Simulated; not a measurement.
**BaLiF3 (Pm-3m): V_F, q = +1**

Wanted: the geometry of V_F at charge +1 in BaLiF3 (Pm-3m), and the states that it brings. We take a cell of 80 host atoms with 1 F taken out.

Main program and level: unnamed code; plane-wave PAW DFT, LDA; relaxation and single points of a defect supercell at fixed charge in a uniform background.

## Step 1: The starting structure

The cell holds 79 atoms: 16 Ba, 16 Li and 47 F. Its edges and angles: a = 10.997 Å, b = 10.997 Å, c = 10.997 Å, α = 60.0°, β = 60.0°, γ = 60.0°. It derives from BaLiF3 (space group Pm-3m). Nearest the centre at fractional (0.500, 0.250, 0.750): Li53 at 1.94 Å, Li14 at 1.94 Å, F57 at 2.75 Å, F59 at 2.75 Å, Ba52 at 2.75 Å, F56 at 2.75 Å, Ba70 at 2.75 Å, F58 at 2.75 Å. The cell carries charge +1.

Coordinates:

```xyz
79
Lattice="0.0000 7.7760 7.7760 7.7760 0.0000 7.7760 7.7760 7.7760 0.0000" Properties=species:S:1:pos:R:3 pbc="T T T"
Ba    0.0000    0.0000    0.0000
Ba    3.8880    3.8880    3.8880
Li    1.9440    1.9440    1.9440
Li    5.8320    5.8320    5.8320
F     3.8880    1.9440    1.9440
F     0.0000    1.9440    1.9440
F     1.9440    1.9440    0.0000
F     1.9440    1.9440    3.8880
F     1.9440    0.0000    1.9440
F     1.9440    3.8880    1.9440
Ba    3.8880    3.8880    0.0000
Ba    7.7760    7.7760    3.8880
Li    5.8320    5.8320    1.9440
Li    9.7200    9.7200    5.8320
F     7.7760    5.8320    1.9440
F     3.8880    5.8320    1.9440
F     5.8320    5.8320    0.0000
F     5.8320    5.8320    3.8880
F     5.8320    3.8880    1.9440
F     5.8320    7.7760    1.9440
Ba    3.8880    0.0000    3.8880
Ba    7.7760    3.8880    7.7760
Li    5.8320    1.9440    5.8320
Li    9.7200    5.8320    9.7200
F     7.7760    1.9440    5.8320
F     3.8880    1.9440    5.8320
F     5.8320    1.9440    3.8880
F     5.8320    1.9440    7.7760
F     5.8320    0.0000    5.8320
F     5.8320    3.8880    5.8320
Ba    7.7760    3.8880    3.8880
Ba   11.6640    7.7760    7.7760
Li    9.7200    5.8320    5.8320
Li   13.6080    9.7200    9.7200
F    11.6640    5.8320    5.8320
F     7.7760    5.8320    5.8320
F     9.7200    5.8320    3.8880
F     9.7200    5.8320    7.7760
F     9.7200    3.8880    5.8320
F     9.7200    7.7760    5.8320
Ba    0.0000    3.8880    3.8880
Ba    3.8880    7.7760    7.7760
Li    1.9440    5.8320    5.8320
Li    5.8320    9.7200    9.7200
F     3.8880    5.8320    5.8320
F     0.0000    5.8320    5.8320
F     1.9440    5.8320    3.8880
F     1.9440    5.8320    7.7760
F     1.9440    3.8880    5.8320
F     1.9440    7.7760    5.8320
Ba    3.8880    7.7760    3.8880
Ba    7.7760   11.6640    7.7760
Li    5.8320    9.7200    5.8320
Li    9.7200   13.6080    9.7200
F     3.8880    9.7200    5.8320
F     5.8320    9.7200    3.8880
F     5.8320    9.7200    7.7760
F     5.8320    7.7760    5.8320
F     5.8320   11.6640    5.8320
Ba    3.8880    3.8880    7.7760
Ba    7.7760    7.7760   11.6640
Li    5.8320    5.8320    9.7200
Li    9.7200    9.7200   13.6080
F     7.7760    5.8320    9.7200
F     3.8880    5.8320    9.7200
F     5.8320    5.8320    7.7760
F     5.8320    5.8320   11.6640
F     5.8320    3.8880    9.7200
F     5.8320    7.7760    9.7200
Ba    7.7760    7.7760    7.7760
Ba   11.6640   11.6640   11.6640
Li    9.7200    9.7200    9.7200
Li   13.6080   13.6080   13.6080
F    11.6640    9.7200    9.7200
F     7.7760    9.7200    9.7200
F     9.7200    9.7200    7.7760
F     9.7200    9.7200   11.6640
F     9.7200    7.7760    9.7200
F     9.7200   11.6640    9.7200
```

Screening for the image-charge correction: ε∞ = 2.74, ε0 = 12.77, computed on the host (DFPT, LDA).

The cell's shortest repeat is 11.0 Å.

## Step 2: Relaxation, LDA

The atoms start from small random displacements, which break the site symmetry. Forces are taken at one point at (¼, ¼, ¼). The cell holds 1 electron fewer than the neutral one, with a uniform background that keeps it neutral on the whole.

Contents of qp1.relax/input.yaml:

```yaml
crystal:
  lattice:
    - [0.0, 3.88799161, 3.88799161]
    - [3.88799161, 0.0, 3.88799161]
    - [3.88799161, 3.88799161, 0.0]
  atoms:
    - { symbol: Ba, position: [0.0, 0.0, 0.0] }
    - { symbol: Ba, position: [0.5, 0.5, 0.5] }
    - { symbol: Li, position: [0.25, 0.25, 0.25] }
    - { symbol: Li, position: [0.75, 0.75, 0.75] }
    - { symbol: F, position: [0.0, 0.5, 0.5] }
    - { symbol: F, position: [0.5, 0.0, 0.0] }
    - { symbol: F, position: [0.0, 0.0, 0.5] }
    - { symbol: F, position: [0.5, 0.5, 0.0] }
    - { symbol: F, position: [0.0, 0.5, 0.0] }
    - { symbol: F, position: [0.5, 0.0, 0.5] }
  supercell: [2, 2, 2]
  defects: [{ vacancy: 54 }]
total_charge: 1
basis:
  ecutwfc: 420
  xc_grid: 2
hamiltonian:
  xc: lda
kpoints:
  mp_grid: { grid: [1, 1, 1], shift: [0.25, 0.25, 0.25] }
scf:
  occupations: { method: fixed }
  max_iter: 80
output:
  forces: true
  charged_corrections: { epsilon: 2.74, static_epsilon: 12.77 }
relax:
  f_tol: 0.01
  max_steps: 80
  random_displacement: { seed: 1658 }
checkpoint:
  write: "../qp1.relax.run"
  compress: false
  write_wavefunctions: true
  write_every: 100000
```

Command:

```sh
dft run input.yaml --threads 4 --pin off --max-ram 6594MiB --backend cpu --events-out ev --progress --plain --runs-dir out
```

Numbers of over 12 decimals in the logs are rounded to 6 here.

Output:

```text
[... repeated set-up lines and file paths are left out, and long positions are rounded to six places ...]
Engine: dft, aarch64-unknown-linux-gnu
Pseudopotentials: kind: paw
Pseudopotential: Ba, paw, valence charge 10, recommended cutoff 420 eV (normal), Ba.paw
Pseudopotential: Li, paw, valence charge 3, recommended cutoff 420 eV (normal), Li.paw
Pseudopotential: F, paw, valence charge 7, recommended cutoff 420 eV (normal), F.paw
Functional definition: SPW92
  exchange = slater_x
  correlation = pw_c
Crystal: 79 atoms, lattice volume = 940.364 Å³
Basis set: ecut = 420 eV, 18421 PW (Γ), exchange–correlation on 150×150×150 points (8 copies of the dense FFT grid, shifted against one another)
Bands: 347, of which v1, the nominal top of the filled ones, is band 268 counted from 1 (267 counted from 0)
Symmetry: 1 space group operations
k-points: 1
Non-local potential: Ba, projectors of the file, l = 0: 3, l = 1: 2, l = 2: 2, l = 3: 2
Non-local potential: Li, projectors of the file, l = 0: 3, l = 1: 2, l = 2: 1
Non-local potential: F, projectors of the file, l = 0: 2, l = 1: 2, l = 2: 1
PAW form: soft (Blöchl's): semilocal exchange-correlation on the pseudo side does not see the compensation charge
PAW frozen core: Ba, regenerated for the run's functional, and the local potential with it (the file was generated under x = pbe(κ = 0.804, μ = 0.219515), c = pbe(β = 0.066725))
PAW frozen core: F, regenerated for the run's functional, and the local potential with it (the file was generated under x = pbe(κ = 0.804, μ = 0.219515), c = pbe(β = 0.066725))
PAW one-centre angular grid: Ba, 194 points (default); XC on 64 Gauss nodes
PAW one-centre angular grid: Li, 110 points (default); XC on 64 Gauss nodes
PAW one-centre angular grid: F, 110 points (default); XC on 64 Gauss nodes
Initial density: superposition of atomic densities (neutral atoms scaled as one to the charged cell's electrons: chi_scale 0, normalization atom), corrected by the library's trained network
Initial wavefunctions: pseudopotential atomic-orbital guess
Functional: x = slater, c = lda
SCF iter   1: F=—  HF=-133166.615085 eV  |F-HF|=—  |Δ(HF+E_count)|=         —  Δρ=1.37e-2  dr2=1.64e0  ethr=1.77e-3  ⟨swp⟩=6.0  Hψ=1015  notcnv=0  defer=76
preconditioner: auto → Resta (q_TF=auto, 2.484 Å⁻¹)  ε∞=3.4  [insulator: Δε(μ)=4.920 eV  Ē_g=17.560 eV  n_scr=258 (ndim 8)  ℏωp=27.2 eV  f_vac=0.000  ε∞_Penn≈3.4]
SCF iter   2: F=—  HF=-133166.126767 eV  |F-HF|=—  |Δ(HF+E_count)|=   4.88e-1  Δρ=4.15e-3  dr2=2.32e-1  ethr=3.05e-4  ⟨swp⟩=4.0  Hψ=512  notcnv=0  defer=76
SCF iter   3: F=—  HF=-133166.062372 eV  |F-HF|=—  |Δ(HF+E_count)|=   6.44e-2  Δρ=1.92e-3  dr2=7.97e-2  ethr=4.32e-5  ⟨swp⟩=5.0  Hψ=547  notcnv=0  defer=77
SCF iter   4: F=—  HF=-133166.042545 eV  |F-HF|=—  |Δ(HF+E_count)|=   1.98e-2  Δρ=5.34e-4  dr2=5.46e-3  ethr=1.49e-5  ⟨swp⟩=6.0  Hψ=633  notcnv=0  defer=77
SCF iter   5: F=—  HF=-133166.042978 eV  |F-HF|=—  |Δ(HF+E_count)|=   4.33e-4  Δρ=3.11e-4  dr2=5.86e-4  ethr=1.02e-6  ⟨swp⟩=4.0  Hψ=546  notcnv=0  defer=77
SCF iter   6: F=—  HF=-133166.044109 eV  |F-HF|=—  |Δ(HF+E_count)|=   1.13e-3  Δρ=1.39e-4  dr2=1.29e-4  ethr=1.09e-7  ⟨swp⟩=2.0  Hψ=582  notcnv=0  defer=77
SCF iter   7: F=—  HF=-133166.044103 eV  |F-HF|=—  |Δ(HF+E_count)|=   5.54e-6  Δρ=3.68e-5  dr2=1.11e-5  ethr=2.40e-8  ⟨swp⟩=2.0  Hψ=541  notcnv=0  defer=77
SCF iter   8: F=-133166.044104 eV  HF=-133166.044105 eV  |F-HF|=6.27e-7  |Δ(HF+E_count)|=   1.71e-6  Δρ=1.25e-5  dr2=9.48e-7  ethr=4.66e-10  ⟨swp⟩=4.0  Hψ=1155  notcnv=0
SCF 1 converged in 8 iterations: F = -133166.044104 eV  dr2 = 9.48e-7
  greatest PAW one-centre occupation: 1.001 electrons in one spin orbital (limit 2), on the Li atom at site 22 (counted from 0), in its partial waves of l = 0
relax step   1: F+E_penalty+E_count = -133166.04410441 eV  Δ(F+E_penalty+E_count) = +0.000e0 eV  max|allowed force component| = 1.521e0 eV/Å  Δτ_max = 0.0000 Å  (8 SCF iters, dr2 threshold 2.50e-6 eV, accepted)
[... the SCF cycles and remarks between the steps are left out from here to the last step ...]
relax step   2: F+E_penalty+E_count = -133167.24045431 eV  Δ(F+E_penalty+E_count) = -1.196e0 eV  max|allowed force component| = 7.342e-1 eV/Å  Δτ_max = 0.1950 Å  (6 SCF iters, dr2 threshold 1.00e-4 eV, accepted)
relax step   3: F+E_penalty+E_count = -133167.99626860 eV  Δ(F+E_penalty+E_count) = -7.558e-1 eV  max|allowed force component| = 1.879e-1 eV/Å  Δτ_max = 0.1469 Å  (6 SCF iters, dr2 threshold 3.37e-5 eV, accepted)
relax step   4: F+E_penalty+E_count = -133168.01348254 eV  Δ(F+E_penalty+E_count) = -1.721e-2 eV  max|allowed force component| = 1.742e-2 eV/Å  Δτ_max = 0.0548 Å  (6 SCF iters, dr2 threshold 2.31e-6 eV, accepted)
SCF iter   1: F=—  HF=-133168.013043 eV  |F-HF|=—  |Δ(HF+E_count)|=         —  Δρ=2.84e-4  dr2=4.93e-4  ethr=5.18e-7  ⟨swp⟩=5.0  Hψ=970  notcnv=0  defer=77
SCF iter   2: F=—  HF=-133168.012924 eV  |F-HF|=—  |Δ(HF+E_count)|=   1.19e-4  Δρ=1.44e-4  dr2=1.20e-4  ethr=9.20e-8  ⟨swp⟩=1.0  Hψ=358  notcnv=0  defer=77
SCF iter   3: F=—  HF=-133168.012902 eV  |F-HF|=—  |Δ(HF+E_count)|=   2.20e-5  Δρ=3.74e-5  dr2=8.43e-6  ethr=2.25e-8  ⟨swp⟩=3.0  Hψ=465  notcnv=0  defer=71
SCF iter   4: F=—  HF=-133168.014074 eV  |F-HF|=—  |Δ(HF+E_count)|=   1.17e-3  Δρ=1.19e-5  dr2=9.82e-7  ethr=1.57e-9  ⟨swp⟩=2.0  Hψ=512  notcnv=0  defer=71
SCF iter   5: F=-133168.014074 eV  HF=-133168.014074 eV  |F-HF|=1.96e-8  |Δ(HF+E_count)|=   2.44e-7  Δρ=2.01e-6  dr2=5.09e-8  ethr=1.87e-11  ⟨swp⟩=4.0  Hψ=1181  notcnv=0
SCF 5 converged in 5 iterations: F = -133168.014074 eV  dr2 = 5.09e-8
relax step   5: F+E_penalty+E_count = -133168.01407371 eV  Δ(F+E_penalty+E_count) = -5.912e-4 eV  max|allowed force component| = 4.657e-3 eV/Å  Δτ_max = 0.0046 Å  (5 SCF iters, accepted)
NSCF: frozen V_eff on 1 k-points
the band table was solved once a step of the walk had ended and its energy, with any forces and stress, was formed, with the checks that follow a solve (1557 applications of the Hamiltonian). They found nothing against the state; [...]
SCF converged after 5 iterations
Free energy (F): -133168.014074 eV
Harris-Foulkes:  -133168.014074 eV  (|F-HF|=1.96e-8)
Internal energy: -133168.014074 eV  (E = F + TS)
E sigma→0 (E₀):  -133168.014074 eV
Fermi energy:    5.334783 eV
--- Per-component energies (eV) ---
  E_band       = -2074.135823
  E_kinetic    = 12787.309977
  E_local      = -29347.681215  (includes V_loc(G=0)·N_el)
  E_nonlocal   = 3995.548780
  E_hartree    = 10833.736651
  E_xc         = -6567.285318
  E_vxc        = -7220.417589  (∫ρ·V_xc dr)
  E_paw        = -90035.893389  (= ΣΔE_a)
  E_vpaw       = -3956.467674  (= ΣTr[D̂ρ^β])
  E_aug_tail   = 0.095015  (compensation charges beyond the density's cutoff)
  E_ewald      = -34843.687655
  E_core_change = 9.843080  (= ΣΔE_core)
  E_smearing   = -0.000000  (= −TS)
  E_closure    = 0.000000  (closes the sum)
  E_deformation_potential = 19.234537  (in the stress; not in F)
  Σ components = -133168.014074   (vs F -133168.014074, Δ=0.00e0)
--- Forces (eV/Å), atoms counted from 1 ---
  atom   1  Ba    -0.00017702    -0.00155121     0.00201412
  atom   2  Ba    -0.00130985     0.00077041    -0.00070207
  [... 9 atoms left out ...]
  atom  12  Ba    -0.00098436     0.00210462     0.00177562
  [... 1 atom left out ...]
  atom  14  Li    -0.00440599     0.00045432     0.00009314
  [... 37 atoms left out ...]
  atom  52  Ba     0.00119250    -0.00114354    -0.00102807
  atom  53  Li     0.00465721     0.00002738    -0.00002428
  [... 2 atoms left out ...]
  atom  56  F     -0.00173933     0.00002231    -0.00123934
  atom  57  F     -0.00126964     0.00009022     0.00050627
  atom  58  F     -0.00177638    -0.00140198     0.00014641
  atom  59  F     -0.00175676     0.00094698     0.00026394
  [... 10 atoms left out ...]
  atom  70  Ba     0.00012146     0.00089004    -0.00157347
  [... 5 atoms left out ...]
  atom  76  F      0.00122860    -0.00025781     0.00087147
  [... 3 atoms left out ...]
  max |Σ_I F_I| component: 2.63e-5 eV/Å
--- Charged-cell corrections in eV (Makov–Payne, q = +1.000 e, ε = 12.770) ---
  F (periodic)     = -133168.014074  (uncorrected; the corrections below are reported, never added to it)
  E_corr1          = +0.166216  (monopole, q²α_M/2εL)
  F Makov-Payne    = -133167.847858  (F + E_corr1; no measured alignment; for a localised charge, not one spread in a band: unchecked)
  no potential alignment in this run, which stands beside a crystal: run the host's input off dft write-host-input, and read the two finished runs by dft place-levels (neither reads a slab, a wire or a sheet, whose cell leaves a vacuum)
--- Band table (eV) ---
  k-point 0: bands = ["-34.3551", "-34.3549", "-34.1254", "-34.1245", [... 339 left out ...] "16.5367", "16.8353", "16.9351", "16.9380"]
--- Relaxed structure (5 steps of the walk, 5 accepted, 0 SCFs on fresh bases) ---
  F+E_penalty+E_count = -133168.01407371 eV   max|allowed force component| = 4.657e-3 eV/Å
  atoms:
    - { symbol: Ba, position: [-0.001226, -0.002320, 0.003571] }
    - { symbol: Ba, position: [0.248227, 0.249978, 0.252436] }
    [... 9 atoms left out ...]
    - { symbol: Ba, position: [0.239058, 0.250086, 0.750988] }
    [... 1 atom left out ...]
    - { symbol: Li, position: [0.363508, 0.385399, 0.886296] }
    [... 37 atoms left out ...]
    - { symbol: Ba, position: [0.758491, 0.250249, 0.751161] }
    - { symbol: Li, position: [0.634057, 0.114945, 0.615850] }
    [... 2 atoms left out ...]
    - { symbol: F, position: [0.495074, 0.012043, 0.754898] }
    - { symbol: F, position: [0.737014, 0.253864, 0.512995] }
    - { symbol: F, position: [0.495086, 0.254004, 0.512952] }
    - { symbol: F, position: [0.736962, 0.012115, 0.754795] }
    [... 10 atoms left out ...]
    - { symbol: Ba, position: [0.498788, 0.509957, 0.491287] }
    [... 5 atoms left out ...]
    - { symbol: F, position: [0.502482, 0.488315, 0.747251] }
    [... 3 atoms left out ...]
```

It took 91 s on 4 threads of Arm Neoverse V1, shared host; peak memory 2 GiB.

The steps of the relaxation:

| step | energy less that of the first step (eV) | largest force component (eV/Å) |
| --- | --- | --- |
| 1 | 0.0000 | 1.5206 |
| 2 | -1.1964 | 0.7342 |
| 3 | -1.9522 | 0.1879 |
| 4 | -1.9694 | 0.0174 |
| 5 | -1.9700 | 0.0047 |

The atoms that moved most (Å, from the sites as typed, ahead of the random displacement, the mean shift of all atoms taken out):

| atom | dx | dy | dz | length |
| --- | --- | --- | --- | --- |
| Li53 | -0.159 | 0.000 | 0.000 | 0.159 |
| Li14 | 0.159 | 0.000 | 0.000 | 0.159 |
| F58 | 0.122 | 0.064 | 0.001 | 0.138 |
| F56 | 0.122 | 0.001 | 0.063 | 0.138 |
| F76 | -0.122 | -0.001 | -0.063 | 0.137 |
| F49 | -0.122 | -0.063 | -0.001 | 0.137 |
| F59 | 0.122 | -0.063 | 0.001 | 0.137 |
| F8 | -0.122 | -0.001 | 0.063 | 0.137 |

The largest force component ends at 0.0047 eV/Å, within the tolerance of 0.01 eV/Å. The energy fell by 1.97 eV, counted from the randomly displaced start.

Neighbours of the ideal centre at the end:

| atom | distance (Å) |
| --- | --- |
| Li53 | 2.093 |
| Li14 | 2.113 |
| F57 | 2.607 |
| F59 | 2.611 |
| F58 | 2.612 |
| F56 | 2.618 |
| F76 | 2.619 |
| F49 | 2.625 |
| F40 | 2.627 |
| F8 | 2.631 |

[end of part 1 of 2]

[Logs are printed without paths, hosts, clocks, repeated set-up lines and the standing remarks that a program may print on its own settings, such as how far it seeks lower states.]

[Hosts, paths, dates, database ids (printed as entryN), source tags and the programs' standing remarks are cut or masked in the printed files.]

[A defect's name tells the site on which it was built; relaxed atoms can leave that site.]

[For some hosts the program warned that the k-mesh of the response run may be too coarse for force constants and the static dielectric constant; such warnings are not shown here.]
